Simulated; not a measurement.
# Ag_Si in SiC (F-43m), charge −1

Aim: the structure, spin and electronic states of Ag_Si in SiC (F-43m) with charge −1. The model is a cell of 54 host atoms with 1 Si taken out and 1 Ag put in.

Program: an electronic-structure code. Level of theory: plane-wave PAW DFT, r2SCAN; relaxation and single points of a defect supercell at fixed charge in a uniform background. Results are calculated unless marked as measured.

## (1) Set-up

The cell holds 54 atoms: 26 Si, 27 C and 1 Ag. Its edges and angles: a = 9.242 Å, b = 9.242 Å, c = 9.242 Å, α = 60.0°, β = 60.0°, γ = 60.0°. It derives from SiC (space group F-43m). Nearest the centre at fractional (0.333, 0.667, 0.667): Ag35 at 0.00 Å, C30 at 1.89 Å, C34 at 1.89 Å, C36 at 1.89 Å, C18 at 1.89 Å, Si25 at 3.08 Å, Si23 at 3.08 Å, Si13 at 3.08 Å. The cell carries charge −1.

Known beforehand: the electronic dielectric constant, 7.06, and the static one, 10.43, computed on the host (DFPT, PBEsol, on the r2SCAN cell), and a cell off the functional's own equilibrium shifts the ionic part.

The cell's shortest repeat is 9.2 Å.

The run is spin-polarised, with the moment locked to 2 μB.

## (2) Relaxation, r2SCAN

Each atom starts 0.05 Å or so off its site in a random direction: a symmetric start keeps its symmetry, and would miss off-centre moves and Jahn–Teller distortions. Forces are taken on a 2×2×2 shifted mesh. The cell holds 1 electron more than the neutral one, with a uniform background that keeps it neutral on the whole. The moment is locked at 2 μB to get this spin state; other moments, where tried, are runs of their own.

qm1_M2.relax/input.yaml

```yaml
crystal:
  lattice:
    - [0.0, 6.53488873, 6.53488873]
    - [6.53488873, 0.0, 6.53488873]
    - [6.53488873, 6.53488873, 0.0]
  atoms:
    - { symbol: Si, position: [0.0, 0.0, 0.0] }
    - { symbol: C, position: [0.08333333, 0.08333333, 0.08333333] }
    - { symbol: Si, position: [0.0, 0.0, 0.33333333] }
    - { symbol: C, position: [0.08333333, 0.08333333, 0.41666667] }
    - { symbol: Si, position: [0.0, 0.0, 0.66666667] }
    - { symbol: C, position: [0.08333333, 0.08333333, 0.75] }
    - { symbol: Si, position: [0.0, 0.33333333, 0.0] }
    - { symbol: C, position: [0.08333333, 0.41666667, 0.08333333] }
    - { symbol: Si, position: [0.0, 0.33333333, 0.33333333] }
    - { symbol: C, position: [0.08333333, 0.41666667, 0.41666667] }
    - { symbol: Si, position: [0.0, 0.33333333, 0.66666667] }
    - { symbol: C, position: [0.08333333, 0.41666667, 0.75] }
    - { symbol: Si, position: [0.0, 0.66666667, 0.0] }
    - { symbol: C, position: [0.08333333, 0.75, 0.08333333] }
    - { symbol: Si, position: [0.0, 0.66666667, 0.33333333] }
    - { symbol: C, position: [0.08333333, 0.75, 0.41666667] }
    - { symbol: Si, position: [0.0, 0.66666667, 0.66666667] }
    - { symbol: C, position: [0.08333333, 0.75, 0.75] }
    - { symbol: Si, position: [0.33333333, 0.0, 0.0] }
    - { symbol: C, position: [0.41666667, 0.08333333, 0.08333333] }
    - { symbol: Si, position: [0.33333333, 0.0, 0.33333333] }
    - { symbol: C, position: [0.41666667, 0.08333333, 0.41666667] }
    - { symbol: Si, position: [0.33333333, 0.0, 0.66666667] }
    - { symbol: C, position: [0.41666667, 0.08333333, 0.75] }
    - { symbol: Si, position: [0.33333333, 0.33333333, 0.0] }
    - { symbol: C, position: [0.41666667, 0.41666667, 0.08333333] }
    - { symbol: Si, position: [0.33333333, 0.33333333, 0.33333333] }
    - { symbol: C, position: [0.41666667, 0.41666667, 0.41666667] }
    - { symbol: Si, position: [0.33333333, 0.33333333, 0.66666667] }
    - { symbol: C, position: [0.41666667, 0.41666667, 0.75] }
    - { symbol: Si, position: [0.33333333, 0.66666667, 0.0] }
    - { symbol: C, position: [0.41666667, 0.75, 0.08333333] }
    - { symbol: Si, position: [0.33333333, 0.66666667, 0.33333333] }
    - { symbol: C, position: [0.41666667, 0.75, 0.41666667] }
    - { symbol: Ag, position: [0.33333333, 0.66666667, 0.66666667] }
    - { symbol: C, position: [0.41666667, 0.75, 0.75] }
    - { symbol: Si, position: [0.66666667, 0.0, 0.0] }
    - { symbol: C, position: [0.75, 0.08333333, 0.08333333] }
    - { symbol: Si, position: [0.66666667, 0.0, 0.33333333] }
    - { symbol: C, position: [0.75, 0.08333333, 0.41666667] }
    - { symbol: Si, position: [0.66666667, 0.0, 0.66666667] }
    - { symbol: C, position: [0.75, 0.08333333, 0.75] }
    - { symbol: Si, position: [0.66666667, 0.33333333, 0.0] }
    - { symbol: C, position: [0.75, 0.41666667, 0.08333333] }
    - { symbol: Si, position: [0.66666667, 0.33333333, 0.33333333] }
    - { symbol: C, position: [0.75, 0.41666667, 0.41666667] }
    - { symbol: Si, position: [0.66666667, 0.33333333, 0.66666667] }
    - { symbol: C, position: [0.75, 0.41666667, 0.75] }
    - { symbol: Si, position: [0.66666667, 0.66666667, 0.0] }
    - { symbol: C, position: [0.75, 0.75, 0.08333333] }
    - { symbol: Si, position: [0.66666667, 0.66666667, 0.33333333] }
    - { symbol: C, position: [0.75, 0.75, 0.41666667] }
    - { symbol: Si, position: [0.66666667, 0.66666667, 0.66666667] }
    - { symbol: C, position: [0.75, 0.75, 0.75] }
  host:
    repeats: [3, 3, 3]
    atoms:
      - { symbol: Si, position: [0.0, 0.0, 0.0] }
      - { symbol: C, position: [0.25, 0.25, 0.25] }
total_charge: -1
basis:
  ecutwfc: 500
  xc_grid: 2
hamiltonian:
  xc: r2scan
  pseudopotentials: { kind: paw, paw: { folder: soft_1 } }
kpoints:
  mp_grid: { grid: [2, 2, 2], shift: [0.5, 0.5, 0.5] }
magnetization:
  spin_polarized: true
  initial_magnetization: 2
  spin_locking: { lock_magnetization: hard }
scf:
  occupations: { method: fixed }
  max_iter: 60
output:
  forces: true
  charged_corrections:
    epsilon: 7.06
    static_epsilon: 10.43
    defect_position: [0.333333, 0.666667, 0.666667]
relax:
  f_tol: 0.02
  max_steps: 80
  random_displacement: { amplitude: 0.05, seed: 1655 }
checkpoint:
  write: "../qm1_M2.relax.run"
  compress: false
  write_wavefunctions: true
  write_every: 100000
```

Launch:

```
$ dft run input.yaml --threads 4 --pin off --max-ram 7536MiB --backend cpu --events-out ev --progress --plain --runs-dir out
```

Numbers of over 12 decimals in the logs are rounded to 6 here.

What it wrote:

```text
[... repeated set-up lines and file paths are left out, and long positions are rounded to six places ...]
Warning: This run holds its total moment fixed (magnetization.spin_locking.lock_magnetization: hard) and mixes its density by anderson or broyden (scf.mixing.algorithm, typed or taken by auto). [...]
Engine: dft, aarch64-unknown-linux-gnu
Pseudopotentials: kind: paw
Pseudopotential: Si, paw, valence charge 4, recommended cutoff 500 eV (meta_gga), soft_1/Si.paw
Pseudopotential: C, paw, valence charge 4, recommended cutoff 500 eV (meta_gga), soft_1/C.paw
Pseudopotential: Ag, paw, valence charge 19, recommended cutoff 500 eV (meta_gga), soft_1/Ag.paw
Functional definition: r2SCAN
  parameter k0 = 0.174
  parameter k1 = 0.065
  parameter a1 = 4.9479
  exchange = r2scan_x(k0 = k0, k1 = k1, a1 = a1)
  correlation = r2scan_c
Crystal: 54 atoms, lattice volume = 558.142 Å³
Basis set: ecut = 500 eV, 14163 PW (Γ), exchange–correlation on 144×144×144 points (8 copies of the dense FFT grid, shifted against one another)
Bands: 171, of which v1, the nominal top of the filled ones, is band 116 counted from 1 (115 counted from 0)
Symmetry: 1 space group operations
k-points: 4 of 8 (time reversal used)
Non-local potential: Si, projectors of the file, l = 0: 2, l = 1: 2, l = 2: 1
Non-local potential: C, projectors of the file, l = 0: 2, l = 1: 2, l = 2: 1
Non-local potential: Ag, projectors of the file, l = 0: 3, l = 1: 2, l = 2: 2, l = 3: 1
PAW form: soft (Blöchl's): semilocal exchange-correlation on the pseudo side does not see the compensation charge
PAW frozen core: Si, regenerated for the run's functional (the file was generated under x = pbe(κ = 0.804, μ = 0.219515), c = pbe(β = 0.066725))
PAW frozen core: C, regenerated for the run's functional (the file was generated under x = pbe(κ = 0.804, μ = 0.219515), c = pbe(β = 0.066725))
PAW frozen core: Ag, regenerated for the run's functional (the file was generated under x = pbe(κ = 0.804, μ = 0.219515), c = pbe(β = 0.066725))
PAW one-centre angular grid: Si, 302 points (default); XC on 160 Gauss nodes
PAW one-centre angular grid: C, 302 points (default); XC on 219 of its mesh's 2255 points in the sphere
PAW one-centre angular grid: Ag, 590 points (default); XC on 160 Gauss nodes
Initial density: superposition of atomic densities (chi_scale 0.1, normalization cell)
Starting moments: Σ|m| = 2 μB on 54 of 54 sites
Initial wavefunctions: pseudopotential atomic-orbital guess
Functional: x = r2scan, c = r2scan; τ floored in thin density (d = 2e-4 eV/Å³)
SCF iter   1: F=—  HF=-31048.679283 eV  |F-HF|=—  |Δ(HF+E_count)|=         —  Δρ=8.23e-2 (↑7.56e-2 ↓8.23e-2)  dr2=1.79e2  dr2_τ=4.02e0  dr2_m=2.83e-1  M=2.000 μB ∫|m|=2.000 μB  β_m=1.20  ethr=3.10e-3  ⟨swp⟩=5.0  Hψ=4736  notcnv=0  defer=408
preconditioner: auto → Resta (q_TF=auto, 2.357 Å⁻¹)  ε∞=4.1  [insulator: Δε(μ)=0.015 eV  Ē_g=13.437 eV  n_scr=136 (ndim 8)  ℏωp=23.5 eV  f_vac=0.000  ε∞_Penn≈4.1]
spin=Collinear: Resta preconditioning applied to the charge; magnetization (m = ρ↑ − ρ↓) channel mixes plain (no charge-response kernel on spin).
SCF iter   2: F=—  HF=-31016.817088 eV  |F-HF|=—  |Δ(HF+E_count)|=    3.19e1  Δρ=4.28e-2 (↑4.28e-2 ↓4.17e-2)  dr2=4.69e1  dr2_τ=2.87e-1  dr2_m=8.01e-2  M=2.000 μB ∫|m|=2.068 μB  β_m=1.20  ethr=3.10e-3  ⟨swp⟩=3.5  Hψ=2542  notcnv=0  defer=420  κ⁻¹=1.0e0(r=1)
SCF iter   3: F=—  HF=-31008.775504 eV  |F-HF|=—  |Δ(HF+E_count)|=    8.04e0  Δρ=2.23e-2 (↑2.23e-2 ↓2.22e-2)  dr2=1.10e1  dr2_τ=4.20e-2  dr2_m=4.01e-3  M=2.000 μB ∫|m|=2.080 μB  β_m=1.20  ethr=3.10e-3  ⟨swp⟩=2.6  Hψ=2307  notcnv=0  defer=417  κ⁻¹=1.3e-1(r=2)
SCF iter   4: F=—  HF=-31008.336024 eV  |F-HF|=—  |Δ(HF+E_count)|=   4.39e-1  Δρ=1.08e-2 (↑1.08e-2 ↓1.07e-2)  dr2=1.48e0  dr2_τ=9.10e-3  dr2_m=2.59e-3  M=2.000 μB ∫|m|=2.101 μB  β_m=1.20  ethr=3.10e-3  ⟨swp⟩=2.0  Hψ=2176  notcnv=0  defer=417  κ⁻¹=3.1e-3(r=3)
SCF iter   5: F=—  HF=-31008.596383 eV  |F-HF|=—  |Δ(HF+E_count)|=   2.60e-1  Δρ=4.28e-3 (↑4.20e-3 ↓4.28e-3)  dr2=2.38e-1  dr2_τ=1.82e-3  dr2_m=2.04e-3  M=2.000 μB ∫|m|=2.070 μB  β_m=1.20  ethr=6.37e-4  ⟨swp⟩=2.0  Hψ=1005  notcnv=0  defer=423  κ⁻¹=1.1e-3(r=4)
SCF iter   6: F=—  HF=-31008.637238 eV  |F-HF|=—  |Δ(HF+E_count)|=   4.09e-2  Δρ=9.45e-4 (↑9.45e-4 ↓8.97e-4)  dr2=1.70e-2  dr2_τ=1.84e-4  dr2_m=5.14e-4  M=2.000 μB ∫|m|=2.067 μB  β_m=1.20  ethr=1.02e-4  ⟨swp⟩=2.8  Hψ=1796  notcnv=0  defer=424  κ⁻¹=1.2e-4(r=5)
SCF iter   7: F=—  HF=-31008.638648 eV  |F-HF|=—  |Δ(HF+E_count)|=   1.41e-3  Δρ=5.71e-4 (↑5.68e-4 ↓5.71e-4)  dr2=4.42e-3  dr2_τ=3.26e-5  dr2_m=1.05e-5  M=2.000 μB ∫|m|=2.075 μB  β_m=1.20  ethr=7.34e-6  ⟨swp⟩=2.5  Hψ=1710  notcnv=0  defer=424  κ⁻¹=2.4e-5(r=6)
SCF iter   8: F=—  HF=-31008.639337 eV  |F-HF|=—  |Δ(HF+E_count)|=   6.89e-4  Δρ=3.17e-4 (↑3.14e-4 ↓3.17e-4)  dr2=1.18e-3  dr2_τ=1.42e-5  dr2_m=1.91e-5  M=2.000 μB ∫|m|=2.077 μB  β_m=1.20  ethr=1.91e-6  ⟨swp⟩=2.9  Hψ=2211  notcnv=0  defer=424  κ⁻¹=4.2e-6(r=7)
SCF iter   9: F=—  HF=-31008.639791 eV  |F-HF|=—  |Δ(HF+E_count)|=   4.54e-4  Δρ=8.00e-5 (↑7.65e-5 ↓8.00e-5)  dr2=9.81e-5  dr2_τ=6.10e-7  dr2_m=2.00e-6  M=2.000 μB ∫|m|=2.075 μB  β_m=1.20  ethr=5.07e-7  ⟨swp⟩=2.0  Hψ=1923  notcnv=0  defer=424  κ⁻¹=8.1e-7(r=8)
SCF iter  10: F=—  HF=-31008.639830 eV  |F-HF|=—  |Δ(HF+E_count)|=   3.89e-5  Δρ=3.71e-5 (↑3.71e-5 ↓3.50e-5)  dr2=1.95e-5  dr2_τ=2.08e-7  dr2_m=3.29e-7  M=2.000 μB ∫|m|=2.074 μB  β_m=1.20  ethr=4.23e-8  ⟨swp⟩=2.5  Hψ=1696  notcnv=0  defer=424  κ⁻¹=9.8e-7(r=8)
SCF iter  11: F=-31008.639828 eV  HF=-31008.639830 eV  |F-HF|=1.69e-6  |Δ(HF+E_count)|=   1.39e-7  Δρ=1.61e-5 (↑1.61e-5 ↓1.59e-5)  dr2=4.41e-6  dr2_τ=2.91e-8  dr2_m=3.05e-8  M=2.000 μB ∫|m|=2.074 μB  ethr=4.31e-9  ⟨swp⟩=4.0  Hψ=3862  notcnv=0
SCF 1 converged in 11 iterations: F = -31008.639828 eV  dr2 = 4.41e-6
  greatest PAW one-centre occupation: 1.005 electrons in one spin orbital (limit 2), on the Ag atom at site 34 (counted from 0), in its partial waves of l = 0
relax step   1: F+E_penalty+E_count = -31008.63982832 eV  Δ(F+E_penalty+E_count) = +0.000e0 eV  max|allowed force component| = 4.771e0 eV/Å  Δτ_max = 0.0000 Å  (11 SCF iters, dr2 threshold 1.00e-5 eV, accepted)
[... the SCF cycles and remarks between the steps are left out from here to the last step ...]
relax step   2: F+E_penalty+E_count = -31012.38275687 eV  Δ(F+E_penalty+E_count) = -3.743e0 eV  max|allowed force component| = 2.033e0 eV/Å  Δτ_max = 0.1564 Å  (7 SCF iters, dr2 threshold 1.00e-4 eV, accepted)
relax step   3: F+E_penalty+E_count = -31013.41434122 eV  Δ(F+E_penalty+E_count) = -1.032e0 eV  max|allowed force component| = 2.660e-1 eV/Å  Δτ_max = 0.1068 Å  (7 SCF iters, dr2 threshold 1.00e-4 eV, accepted)
relax step   4: F+E_penalty+E_count = -31013.43748235 eV  Δ(F+E_penalty+E_count) = -2.314e-2 eV  max|allowed force component| = 5.485e-2 eV/Å  Δτ_max = 0.0251 Å  (7 SCF iters, dr2 threshold 4.42e-6 eV, accepted)
SCF iter   1: F=—  HF=-31013.438549 eV  |F-HF|=—  |Δ(HF+E_count)|=         —  Δρ=1.38e-4 (↑1.30e-4 ↓1.38e-4)  dr2=4.26e-4  dr2_τ=1.10e-4  dr2_m=3.09e-6  M=2.000 μB ∫|m|=2.113 μB  β_m=1.20  ethr=2.67e-6  ⟨swp⟩=5.0  Hψ=2555  notcnv=0  defer=423
SCF iter   2: F=—  HF=-31013.438755 eV  |F-HF|=—  |Δ(HF+E_count)|=   2.06e-4  Δρ=9.57e-5 (↑9.45e-5 ↓9.57e-5)  dr2=2.13e-4  dr2_τ=3.86e-7  dr2_m=2.01e-7  M=2.000 μB ∫|m|=2.113 μB  β_m=1.20  ethr=1.83e-7  ⟨swp⟩=2.0  Hψ=2360  notcnv=0  defer=423  κ⁻¹=1.0e0(r=1)
SCF iter   3: F=—  HF=-31013.438724 eV  |F-HF|=—  |Δ(HF+E_count)|=   3.12e-5  Δρ=4.99e-5 (↑4.99e-5 ↓4.96e-5)  dr2=5.95e-5  dr2_τ=2.19e-7  dr2_m=5.61e-8  M=2.000 μB ∫|m|=2.113 μB  β_m=1.20  ethr=9.20e-8  ⟨swp⟩=2.8  Hψ=1733  notcnv=0  defer=406  κ⁻¹=2.3e-1(r=2)
SCF iter   4: F=—  HF=-31013.438474 eV  |F-HF|=—  |Δ(HF+E_count)|=   2.50e-4  Δρ=1.74e-5 (↑1.74e-5 ↓1.72e-5)  dr2=9.62e-6  dr2_τ=2.77e-8  dr2_m=1.82e-8  M=2.000 μB ∫|m|=2.113 μB  β_m=1.20  ethr=2.57e-8  ⟨swp⟩=2.2  Hψ=1610  notcnv=0  defer=389  κ⁻¹=1.3e-2(r=3)
SCF iter   5: F=—  HF=-31013.438474 eV  |F-HF|=—  |Δ(HF+E_count)|=   2.87e-7  Δρ=7.41e-6 (↑7.41e-6 ↓6.83e-6)  dr2=1.32e-6  dr2_τ=6.20e-9  dr2_m=1.18e-8  M=2.000 μB ∫|m|=2.113 μB  β_m=1.20  ethr=4.15e-9  ⟨swp⟩=2.0  Hψ=1651  notcnv=0  defer=389  κ⁻¹=3.3e-3(r=4)
SCF iter   6: F=—  HF=-31013.438474 eV  |F-HF|=—  |Δ(HF+E_count)|=   1.53e-7  Δρ=4.09e-6 (↑3.84e-6 ↓4.09e-6)  dr2=2.86e-7  dr2_τ=1.45e-9  dr2_m=2.92e-9  M=2.000 μB ∫|m|=2.113 μB  β_m=1.20  ethr=5.67e-10  ⟨swp⟩=2.1  Hψ=1547  notcnv=0  defer=389  κ⁻¹=8.5e-4(r=5)
SCF iter   7: F=-31013.438474 eV  HF=-31013.438474 eV  |F-HF|=1.33e-8  |Δ(HF+E_count)|=   5.35e-8  Δρ=2.21e-6 (↑2.20e-6 ↓2.21e-6)  dr2=8.74e-8  dr2_τ=4.84e-10  dr2_m=4.97e-10  M=2.000 μB ∫|m|=2.113 μB  ethr=4.31e-11  ⟨swp⟩=4.0  Hψ=3882  notcnv=0
SCF 5 converged in 7 iterations: F = -31013.438474 eV  dr2 = 8.74e-8
relax step   5: F+E_penalty+E_count = -31013.43847381 eV  Δ(F+E_penalty+E_count) = -9.915e-4 eV  max|allowed force component| = 9.339e-3 eV/Å  Δτ_max = 0.0025 Å  (7 SCF iters, accepted)
NSCF: frozen V_eff on 4 k-points
the band table was solved once a step of the walk had ended and its energy, with any forces and stress, was formed, with the checks that follow a solve (7897 applications of the Hamiltonian). They found nothing against the state; [...]
iter 1 solved again at ethr=3.77e-11 eV; its pass at ethr=3.10e-3 eV (dr2=8.74e-8 eV) is discarded
SCF iter   1: F=—  HF=-31013.438474 eV  |F-HF|=—  |Δ(HF+E_count)|=         —  Δρ=2.21e-6 (↑2.20e-6 ↓2.21e-6)  dr2=8.74e-8  dr2_τ=4.84e-10  dr2_m=4.98e-10  M=2.000 μB ∫|m|=2.113 μB  β_m=1.20  ethr=3.77e-11  ⟨swp⟩=1.0  Hψ=3808  notcnv=0
SCF iter   2: F=-31013.438474 eV  HF=-31013.438474 eV  |F-HF|=1.32e-8  |Δ(HF+E_count)|=   1.02e-8  Δρ=1.63e-6 (↑1.63e-6 ↓1.63e-6)  dr2=4.63e-8  dr2_τ=2.47e-10  dr2_m=2.00e-11  M=2.000 μB ∫|m|=2.113 μB  ethr=3.77e-11  ⟨swp⟩=3.0  Hψ=2865  notcnv=0
SCF 6 converged in 2 iterations: F = -31013.438474 eV  dr2 = 4.63e-8
NSCF: frozen V_eff on 4 k-points
the band table was solved once a step of the walk had ended and its energy, with any forces and stress, was formed, with the checks that follow a solve (5054 applications of the Hamiltonian). They found nothing against the state; [...]
SCF converged after 2 iterations
Stability not checked: this state was not tested for a lower state beside it, because the mixer in use, unlike msr1, does not test its closes by its own steps (another_mixer; see scf.mixing.algorithm and scf.lower_state_search)
Magnetization: 2.0000 μB (117.0000 up, 115.0000 down)
Absolute magnetization: 2.1194 μB (∫|ρ↑−ρ↓|, with the PAW one-centre terms)
Spin contamination: 0.0102 ħ² per cell (⟨S²⟩ above its minimum at these occupations)
Per-site moments (μB) at R_I (Å): [(-0.000124355, 0.777492), (0.000907632, 0.779349), (-0.000144374, 0.777519), [... 51 left out ...]
Free energy (F): -31013.438474 eV
Harris-Foulkes:  -31013.438474 eV  (|F-HF|=1.32e-8)
Internal energy: -31013.438474 eV  (E = F + TS)
E sigma→0 (E₀):  -31013.438474 eV
Fermi energy:    10.872490 (↑ 10.686943, ↓ 10.872490) eV
--- Per-component energies (eV) ---
  E_band       = 351.984432
  E_kinetic    = 4063.560965
  E_local      = -6506.773934  (includes V_loc(G=0)·N_el)
  E_nonlocal   = 1206.237802
  E_hartree    = 2783.766106
  E_xc         = -2850.591150
  E_vxc        = -3371.433880  (∫ρ·V_xc dr)
  E_paw        = -20196.775698  (= ΣΔE_a)
  E_vpaw       = -770.385673  (= ΣTr[D̂ρ^β])
  E_aug_tail   = 0.000530  (compensation charges beyond the density's cutoff)
  E_vtau       = 163.247917  (kinetic-family band-sum trace: ∫τ·v_τ [+ j·A + Jᵃ·Aᵃ] dr)
  E_ewald      = -9509.697634
  E_core_change = -3.165461  (= ΣΔE_core)
  E_smearing   = -0.000000  (= −TS)
  E_closure    = -0.000000  (closes the sum)
  E_deformation_potential = -18.312520  (in the stress; not in F)
  Σ components = -31013.438474   (vs F -31013.438474, Δ=0.00e0)
--- Forces (eV/Å), atoms counted from 1 ---
  atom   1  Si     0.00141397     0.00052297     0.00605188
  atom   2  C      0.00333952     0.00048731    -0.00088296
  [... 2 atoms left out ...]
  atom   5  Si    -0.00139083    -0.00254489    -0.00634243
  [... 7 atoms left out ...]
  atom  13  Si     0.00043151    -0.00405762    -0.00148990
  [... 4 atoms left out ...]
  atom  18  C      0.00057467    -0.00078110     0.00345324
  [... 4 atoms left out ...]
  atom  23  Si     0.00115042    -0.00332694     0.00082463
  [... 6 atoms left out ...]
  atom  30  C     -0.00312323     0.00210003     0.00062417
  atom  31  Si     0.00285514    -0.00048481    -0.00369307
  [... 2 atoms left out ...]
  atom  34  C     -0.00316452     0.00391978     0.00542557
  atom  35  Ag     0.00462924    -0.00457989    -0.00935226
  atom  36  C     -0.00506748     0.00435167     0.00485264
  [... 16 atoms left out ...]
  atom  53  Si     0.00730082    -0.00121176    -0.00070836
  [... 1 atom left out ...]
  max |Σ_I F_I| component: 1.90e-3 eV/Å
--- Charged-cell corrections in eV (Makov–Payne, q = -1.000 e, ε = 10.430) ---
  F (periodic)     = -31013.438474  (uncorrected; the corrections below are reported, never added to it)
  E_corr1          = +0.242156  (monopole, q²α_M/2εL)
  F Makov-Payne    = -31013.196318  (F + E_corr1; no measured alignment; for a localised charge, not one spread in a band: unchecked)
  no potential alignment in this run, which stands beside a crystal: run the host's input off dft write-host-input, and read the two finished runs by dft place-levels (neither reads a slab, a wire or a sheet, whose cell leaves a vacuum)
--- Band table (eV; the first three rows and the last of 8) ---
  k-point 0 ↑: bands = ["-84.3235", "-46.9191", "-46.9119", "-46.9117", [... 163 left out ...] "18.6475", "18.6481", "18.7223", "18.8727"]
  k-point 1 ↑: bands = ["-84.3235", "-46.9191", "-46.9119", "-46.9117", [... 163 left out ...] "18.3254", "18.4053", "18.5051", "18.6008"]
  [... further k-points left out ...]
--- Relaxed structure (5 steps of the walk, 5 accepted, 0 SCFs on fresh bases) ---
  F+E_penalty+E_count = -31013.43847381 eV   max|allowed force component| = 9.339e-3 eV/Å
  atoms:
    - { symbol: Si, position: [0.000104, -0.000371, -0.000477] }
    - { symbol: C, position: [0.083220, 0.083308, 0.083157] }
    [... 2 atoms left out ...]
    - { symbol: Si, position: [-0.001173, 7.654260683922392e-5, 0.666998] }
    [... 7 atoms left out ...]
    - { symbol: Si, position: [-0.001185, 0.667133, -6.85001921699735e-5] }
    [... 4 atoms left out ...]
    - { symbol: C, position: [0.051847, 0.760547, 0.760426] }
    [... 4 atoms left out ...]
    - { symbol: Si, position: [0.333660, -2.1947214165846107e-5, 0.667046] }
    [... 6 atoms left out ...]
    - { symbol: C, position: [0.427025, 0.385313, 0.760458] }
    - { symbol: Si, position: [0.333665, 0.667173, -0.000170] }
    [... 2 atoms left out ...]
    - { symbol: C, position: [0.427038, 0.760618, 0.385101] }
    - { symbol: Ag, position: [0.333037, 0.666396, 0.666136] }
    - { symbol: C, position: [0.426816, 0.760386, 0.760246] }
    [... 16 atoms left out ...]
    - { symbol: Si, position: [0.666466, 0.667162, 0.667027] }
    [... 1 atom left out ...]
```

Wall time 4.5 min (4 threads of Arm Neoverse V2, shared host); peak memory 3.4 GiB; 17 min of CPU time.

(Continued in part 2 of 2.)

[Logs are printed without paths, hosts, clocks, repeated set-up lines and the standing remarks that a program may print on its own settings, such as how far it seeks lower states.]

[Hosts, paths, dates, database ids (printed as entryN), source tags and the programs' standing remarks are cut or masked in the printed files.]

[A defect's name tells the site on which it was built; relaxed atoms can leave that site.]

[For some hosts the program warned that the k-mesh of the response run may be too coarse for force constants and the static dielectric constant; such warnings are not shown here.]
